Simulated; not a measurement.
EuCuBi, space group P6_3/mmc: magnon branches.

Method: PBE with U = 6 eV on Eu f; plane-wave spin-polarised DFT, collinear, PAW, exchange couplings from one run's states; PAW set soft_1. Run with cutoff 420 eV, 8×4×4 k-mesh, Fermi-Dirac occupations, smearing width 0.05 eV, search for lower states off, 8×4×4 mesh for the sums, bands up to c306, PAW set soft 1, starting moments 7 -7 7 -7 0 0 0 0 0 0 0 0 μB. The program's warnings: filled band counts differ across k points, k point list ram cut and stability check not made. Functional: PBE with U = 6 eV on Eu f. The state is antiferromagnetic and need not be the lowest. Couplings at constrained moments. Couplings of f moments are uncertain: rigid ones can be several times the constrained ones, and both can miss. The cell is a computed entry of a database, at its computed volume; whether it is the phase that this substance takes at low temperature was not checked, so the results belong to this structure alone. Left out of this account: 1 Monte Carlo run that failed a check (kept pairs that miss the full mean field or do not join the spins in all directions, a cold end out of equilibrium, or a doubtful anisotropy). The program's own search for lower states was off in the run that this rests on.

Adiabatic magnons with no anisotropy gap and no damping. The magnon branches at the labelled points (meV):

| point | branch 1 | branch 2 | branch 3 | branch 4 |
| --- | --- | --- | --- | --- |
| Γ | 0.0 | 0.0 | 0.7 | 0.7 |
| 0.45 of the way | 0.3 | 0.3 | 0.6 | 0.6 |
| X | 0.5 | 0.5 | 0.5 | 0.5 |
| 0.45 of the way | 0.9 | 0.9 | 0.9 | 0.9 |
| S | 1.0 | 1.0 | 1.0 | 1.0 |
| 0.55 of the way | 0.6 | 0.6 | 1.4 | 1.4 |
| Y | 0.4 | 0.4 | 1.5 | 1.5 |
| 0.45 of the way | 0.5 | 0.5 | 1.0 | 1.0 |
| Γ | 0.0 | 0.0 | 0.7 | 0.7 |
| 0.45 of the way | 0.4 | 0.4 | 0.6 | 0.6 |
| Z | 0.6 | 0.6 | 0.6 | 0.6 |
| 0.55 of the way | 0.6 | 0.6 | 0.7 | 0.7 |
| U | 0.7 | 0.7 | 0.7 | 0.7 |

The magnon branches as a text plot (rows in meV):

```
    1.5 |                         *****
    1.4 |                        *     *
    1.3 |
    1.3 |                       *       *
    1.2 |                      *
    1.2 |                                *
    1.1 |                     *
    1.0 |                   **            *
    1.0 |               ****
    0.9 |              *      *            **
    0.8 |             *                      *
    0.8 |           **         *              *
    0.7 |*         *            *              *****          ***
    0.7 | **      *                                 ***  ********
    0.6 |   ***  *               *                     *******
    0.5 |      **                       ***
    0.5 |     *                   **   *   **         *
    0.4 |    *                      ***      *       *
    0.3 |   *
    0.3 |  *                                  *     *
    0.2 |                                      *
    0.2 | *                                        *
    0.1 |*                                      * *
    0.0 |                                        *
         Γ      X            S      Y             Γ      Z      U
```

**Question.** What are the main numbers here, and why do they look so?

On this path the spectrum ends at 1.50 meV (at Y). No branch goes negative on this path. Without anisotropy a common turn of all spins costs nothing, so the lowest branch starts at zero at Γ. It rises linearly in q, as in an antiferromagnet.

Measured cost: 70 min on 4 threads of Arm Neoverse V1, shared host (SCF, exchange couplings and bands, from a saved state, PBE+U, spin-polarised, EuCuBi, 12 atoms, k-mesh 8×4×4, cutoff 420 eV). The earlier runs whose files it reads are not counted.

[Logs and program files are shortened in this print: banners, set-up blocks, solver, clock and traceback lines can be left out without a mark of their own.]

[Logs are printed without paths, hosts, clocks, repeated set-up lines and the standing remarks that a program may print on its own settings, such as how far it seeks lower states.]

[Hosts, paths, dates, database ids (printed as entryN), source tags and the programs' standing remarks are cut or masked in the printed files.]

[Where a cell is said to come from a database of computed structures, the database is the Materials Project.]
